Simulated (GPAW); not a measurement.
# Ba2HN: optical spectrum from first principles, part 2 of 2

Wanted: where Ba2HN starts to absorb, how strongly, and its refractive index.

GPAW 26.7.0; DFT, LDA, plane-wave PAW (GPAW data sets), scalar-relativistic, RPA, optical limit.

So far. Step 2 (Ground state): There is a gap, 1.07 eV on this mesh (points off the mesh can give less), so no carriers' term is needed.

**4. Dielectric function, RPA**

Local fields let the induced charge screen the field inside the cell, which as a rule lowers ε, most along directions where the density is uneven.

This step: DFT, LDA, plane-wave PAW (GPAW data sets), scalar-relativistic, RPA, optical limit (GPAW 26.7.0).

Input file df.py:

```python
from gpaw.response.df import DielectricFunction

df = DielectricFunction('full.gpw', frequencies={'type': 'nonlinear', 'domega0': 0.03, 'omega2': 8},
                        ecut=30,
                        eta=0.1,
                        nbands=59,
                        txt='df.txt')
for direction in ['x', 'z']:
    df.get_dielectric_function(xc='RPA', direction=direction, filename=f'df_{direction}.csv')
```

Run with:

```bash
> OMP_NUM_THREADS=1 python df.py
```

The log of the run:

```text
Using integrator: PointIntegrator
NonLinearFrequencyDescriptor(from 0.000 to 58.017 eV, 484 points)
Nonperiodic BCs:  [False False False]
Using integrator: PointIntegrator
NonLinearFrequencyDescriptor(from 0.000 to 58.017 eV, 484 points)
Nonperiodic BCs:  [False False False]

Calculating chi0 body with:
    Ground state adapter containing:
    Number of spins: 1
    Number of kpoints: 1000
    Number of irreducible kpoints: 116
    Number of completely occupied states: 13
    Number of partially occupied states: 13

    Linear response parametrization:
    q_c: [0.0, 0.0, 0.0]
    Number of frequency points: 484
    Planewave cutoff: 30.0
    Number of bands: 59
    Number of planewaves: 37
    Broadening (eta): 0.1

Integrating chi0 body.

Symmetries of q_c:
    Direct symmetries (Uq -> q): 12
    Indirect symmetries (TUq -> q): 0
In total 12 allowed symmetries.

116 groups of equivalent kpoints. 88.4% reduction.

Integral kind: spectral function

Calculating chi0 optical extensions with:
    Ground state adapter containing:
    Number of spins: 1
    Number of kpoints: 1000
    Number of irreducible kpoints: 116
    Number of completely occupied states: 13
    Number of partially occupied states: 13

    Linear response parametrization:
    Number of frequency points: 484
    Planewave cutoff: 30.0
    Number of bands: 59
    Number of planewaves: 37
    Broadening (eta): 0.1
Integrating chi0 head and wings.

Symmetries of q_c:
    Direct symmetries (Uq -> q): 12
    Indirect symmetries (TUq -> q): 0
In total 12 allowed symmetries.

116 groups of equivalent kpoints. 88.4% reduction.

Integral kind: spectral function wings
```

It took 3.3 min on 1 thread of Arm Neoverse V1, shared host; peak memory 0.4 GiB.

Numbers from this step:

- electronic dielectric constant ε∞, mean over x, y and z (by symmetry where fewer were run): 6.925

Some rows of df_x.csv (energy; Re and Im without local fields; Re and Im with them):

```text
0.000000, 7.882251, 0.000000, 7.163714, 0.000000
0.555532, 8.135557, 0.099531, 7.384470, 0.086482
1.143969, 9.375294, 0.489605, 8.448124, 0.410054
1.768324, 10.371255, 3.302948, 9.436045, 2.842983
2.431988, 7.459392, 6.626659, 7.160996, 6.014046
3.138794, 3.715182, 6.478169, 3.458511, 6.067665
3.893091, 2.782503, 6.277817, 2.478467, 5.861710
4.699832, 2.423231, 6.675957, 2.660328, 5.893357
5.564682, 1.004733, 4.646736, 0.988029, 4.361458
6.494155, 0.121140, 3.211423, 0.083560, 3.096845
7.495775, 0.539095, 3.079220, 0.488517, 2.988887
8.578281, -0.056911, 1.994108, -0.222401, 1.948961
9.751884, 0.482631, 1.151034, 0.234173, 1.105229
11.028587, 1.135054, 0.778956, 0.596907, 0.774412
12.422601, 1.743062, 0.850199, 1.059531, 0.646064
13.950874, 0.919056, 2.500729, 1.060705, 1.439454
15.633783, 0.471396, 2.145993, 0.845985, 1.343212
17.496047, 0.468650, 1.916984, 0.785316, 1.065562
19.567954, -0.354456, 1.819057, 0.785315, 1.030367
21.887015, -0.382759, 0.503421, 0.464705, 1.524112
24.500258, 0.140866, 0.306340, 0.249901, 0.594348
```

The Im ε has structure finer than the step of the table below, so its rows give means over 1 eV, whole bins alone (the curve runs from 0 to 26.6 eV). Peaks (eV: height): E ∥ x 3.0: 7.11, 3.5: 6.02, 4.8: 6.03, 13.7: 1.54; E ∥ z 2.3: 7.57, 6.2: 5.08, 6.9: 4.82, 21.6: 1.49.

Sum at mesh points, not converged in k; values under the direct gap are tails of Lorentzian lines. Im ε against photon energy; means over each step:

| photon energy (eV) | E ∥ x | E ∥ z |
| --- | --- | --- |
| 1 | 0.472 | 0.348 |
| 2 | 4.27 | 4.00 |
| 3 | 6.16 | 6.08 |
| 4 | 5.03 | 2.93 |
| 5 | 5.16 | 2.98 |
| 6 | 3.99 | 4.17 |
| 7 | 2.97 | 4.21 |
| 8 | 2.70 | 3.29 |
| 9 | 1.68 | 1.46 |
| 10 | 1.07 | 0.956 |
| 11 | 0.802 | 0.554 |
| 12 | 0.704 | 0.584 |
| 13 | 0.868 | 0.739 |
| 14 | 1.40 | 1.16 |
| 15 | 1.22 | 1.15 |
| 16 | 1.25 | 1.10 |
| 17 | 1.13 | 1.04 |
| 18 | 1.04 | 1.10 |
| 19 | 1.04 | 0.970 |
| 20 | 1.05 | 1.09 |
| 21 | 1.14 | 1.41 |
| 22 | 1.36 | 1.30 |
| 23 | 0.908 | 0.970 |
| 24 | 0.643 | 0.626 |
| 25 | 0.529 | 0.585 |
| 26 | 0.468 | 0.539 |

The reflectivity at normal incidence has structure finer than the step of the table below, so its rows give means over 1 eV, whole bins alone (the curve runs from 0 to 26.6 eV). Peaks (eV: height): E ∥ x 2.2: 30.0, 4.8: 28.8, 8.4: 26.5, 22.7: 15.3; E ∥ z 2.2: 32.6, 6.3: 25.6, 8.1: 36.6, 8.8: 35.3, 10.0: 19.8, 23.0: 15.7.

Sum at mesh points, not converged in k. Reflectivity at normal incidence against photon energy; means over each step:

| photon energy (eV) | E ∥ x (%) | E ∥ z (%) |
| --- | --- | --- |
| 1 | 23.3 | 21.0 |
| 2 | 28.1 | 28.1 |
| 3 | 27.5 | 27.7 |
| 4 | 24.0 | 16.2 |
| 5 | 26.3 | 15.9 |
| 6 | 24.8 | 21.3 |
| 7 | 20.4 | 23.9 |
| 8 | 23.3 | 31.5 |
| 9 | 21.5 | 27.8 |
| 10 | 12.2 | 14.7 |
| 11 | 6.41 | 5.59 |
| 12 | 2.83 | 1.86 |
| 13 | 3.62 | 2.72 |
| 14 | 7.51 | 5.39 |
| 15 | 6.18 | 5.91 |
| 16 | 7.26 | 5.31 |
| 17 | 6.80 | 5.06 |
| 18 | 5.97 | 5.95 |
| 19 | 5.90 | 4.64 |
| 20 | 6.07 | 5.20 |
| 21 | 6.59 | 8.57 |
| 22 | 12.3 | 11.8 |
| 23 | 14.3 | 14.1 |
| 24 | 10.6 | 9.25 |
| 25 | 8.65 | 6.95 |
| 26 | 5.70 | 5.14 |

The loss function −Im 1/ε at q → 0 has structure finer than the step of the table below, so its rows give means over 0.5 eV, whole bins alone (the curve runs from 0 to 26.6 eV). Peaks (eV: height): E ∥ x 10.66: 0.993, 23.74: 1.47, 25.29: 1.43; E ∥ z 10.17: 1.28, 10.81: 1.25, 18.16: 0.621, 23.59: 1.38, 25.29: 1.26.

Sum at mesh points, not converged in k; values under the direct gap are tails of Lorentzian lines. Loss function −Im 1/ε at q → 0 against energy loss; means over each step:

| energy loss (eV) | E ∥ x | E ∥ z |
| --- | --- | --- |
| 0.5 | 0.00143 | 0.00145 |
| 1.0 | 0.00437 | 0.00446 |
| 1.5 | 0.0199 | 0.0157 |
| 2.0 | 0.0410 | 0.0310 |
| 2.5 | 0.0728 | 0.0888 |
| 3.0 | 0.105 | 0.117 |
| 3.5 | 0.124 | 0.199 |
| 4.0 | 0.158 | 0.250 |
| 4.5 | 0.140 | 0.169 |
| 5.0 | 0.180 | 0.160 |
| 5.5 | 0.215 | 0.156 |
| 6.0 | 0.242 | 0.159 |
| 6.5 | 0.306 | 0.208 |
| 7.0 | 0.324 | 0.222 |
| 7.5 | 0.327 | 0.239 |
| 8.0 | 0.372 | 0.271 |
| 8.5 | 0.460 | 0.401 |
| 9.0 | 0.583 | 0.658 |
| 9.5 | 0.810 | 0.902 |
| 10.0 | 0.871 | 1.04 |
| 10.5 | 0.886 | 1.15 |
| 11.0 | 0.847 | 1.03 |
| 11.5 | 0.652 | 0.489 |
| 12.0 | 0.497 | 0.378 |
| 12.5 | 0.399 | 0.382 |
| 13.0 | 0.277 | 0.317 |
| 13.5 | 0.331 | 0.319 |
| 14.0 | 0.460 | 0.326 |
| 14.5 | 0.525 | 0.447 |
| 15.0 | 0.433 | 0.499 |
| 15.5 | 0.505 | 0.496 |
| 16.0 | 0.548 | 0.449 |
| 16.5 | 0.575 | 0.529 |
| 17.0 | 0.617 | 0.508 |
| 17.5 | 0.613 | 0.478 |
| 18.0 | 0.610 | 0.577 |
| 18.5 | 0.603 | 0.569 |
| 19.0 | 0.614 | 0.522 |
| 19.5 | 0.609 | 0.504 |
| 20.0 | 0.606 | 0.476 |
| 20.5 | 0.620 | 0.464 |
| 21.0 | 0.582 | 0.522 |
| 21.5 | 0.563 | 0.584 |
| 22.0 | 0.665 | 0.740 |
| 22.5 | 0.870 | 0.789 |
| 23.0 | 1.11 | 1.05 |
| 23.5 | 1.33 | 1.31 |
| 24.0 | 1.32 | 1.29 |
| 24.5 | 1.39 | 1.17 |
| 25.0 | 1.40 | 1.18 |
| 25.5 | 1.36 | 1.14 |
| 26.0 | 1.12 | 0.997 |

The Im ε, E ∥ x has structure finer than the step of the table below, so its rows give means over 1 eV, whole bins alone (the curve runs from 0 to 26.6 eV). Peaks (eV: height): without local fields 3.0: 7.63, 3.5: 6.48, 4.7: 6.69, 13.6: 3.10; with local fields 3.0: 7.11, 3.5: 6.02, 4.8: 6.03, 13.7: 1.54.

Sum at mesh points, not converged in k; values under the direct gap are tails of Lorentzian lines. Table of Im ε, E ∥ x by photon energy; means over each step:

| photon energy (eV) | without local fields | with local fields |
| --- | --- | --- |
| 1 | 0.571 | 0.472 |
| 2 | 4.94 | 4.27 |
| 3 | 6.66 | 6.16 |
| 4 | 5.51 | 5.03 |
| 5 | 5.61 | 5.16 |
| 6 | 4.23 | 3.99 |
| 7 | 3.11 | 2.97 |
| 8 | 2.75 | 2.70 |
| 9 | 1.69 | 1.68 |
| 10 | 1.07 | 1.07 |
| 11 | 0.812 | 0.802 |
| 12 | 0.953 | 0.704 |
| 13 | 1.64 | 0.868 |
| 14 | 2.47 | 1.40 |
| 15 | 2.19 | 1.22 |
| 16 | 2.02 | 1.25 |
| 17 | 1.84 | 1.13 |
| 18 | 1.87 | 1.04 |
| 19 | 1.96 | 1.04 |
| 20 | 1.49 | 1.05 |
| 21 | 0.931 | 1.14 |
| 22 | 0.510 | 1.36 |
| 23 | 0.370 | 0.908 |
| 24 | 0.338 | 0.643 |
| 25 | 0.295 | 0.529 |
| 26 | 0.289 | 0.468 |

Optical constants at common wavelengths, from n + ik = √ε:

| wavelength (nm) | n x | k x | R (%) x | 1/α x | n z | k z | R (%) z | 1/α z |
| --- | --- | --- | --- | --- | --- | --- | --- | --- |
| 1550 | 2.77 | 0.027 | 22.0 | 4.5 µm | 2.62 | 0.023 | 20.0 | 5.3 µm |
| 1064 | 2.92 | 0.078 | 24.0 | 1.1 µm | 2.74 | 0.066 | 21.7 | 1.3 µm |
| 633 | 3.08 | 0.635 | 27.7 | 79 nm | 3.12 | 0.400 | 27.2 | 126 nm |
| 532 | 2.94 | 1.051 | 29.3 | 40 nm | 2.98 | 1.249 | 31.5 | 34 nm |
| 365 | 2.38 | 1.156 | 25.4 | 25 nm | 1.91 | 1.509 | 28.9 | 19 nm |
| 308 | 1.92 | 1.255 | 24.0 | 20 nm | 1.56 | 0.853 | 14.3 | 29 nm |
| 193 | 1.31 | 1.299 | 25.4 | 12 nm | 1.64 | 1.212 | 22.3 | 13 nm |

Below the direct gap, k and the depth come from the tails of the Lorentzian lines, not from transitions.

Rows near the edge hang on the gap, which this functional as a rule makes too small, and phonon-assisted absorption is left out.

**5. What came out**

| Property | Result |
| --- | --- |
| electronic dielectric constant ε∞, mean over x, y and z (by symmetry where fewer were run) (RPA) | 6.93 |

At this level (LDA, RPA) Ba2HN has a mean ε∞ = 6.93 and n = 2.77 at 1550 nm (E ∥ x). On the mesh the gap is 0.96 eV and the least direct gap 1.27 eV, so on this mesh the band edges lie at different points. Local fields change the static value along x from 7.88 to 7.16 (-9 %). The static values by axis are 7.16 (x), 6.45 (z). Excitons and phonon-assisted transitions are missing; LDA gaps are as a rule too small, which pulls the onset down and ε∞ up. Spin-orbit coupling is left out although heavy atoms are present. The curves end at 27 eV, about where the summed bands run out. The sum runs over mesh points 0.18 Å⁻¹ apart with no interpolation, so peaks are partly noise of the mesh; over so small a direct gap single mesh points weigh heavily, so ε∞, n and their changes from run to run can be far off.

[Machine, clock and banner lines and Python warnings are left out of the logs.]

[Logs are printed without paths, hosts, clocks, repeated set-up lines and the standing remarks that a program may print on its own settings, such as how far it seeks lower states.]

[Hosts, paths, dates, database ids (printed as entryN), source tags and the programs' standing remarks are cut or masked in the printed files.]
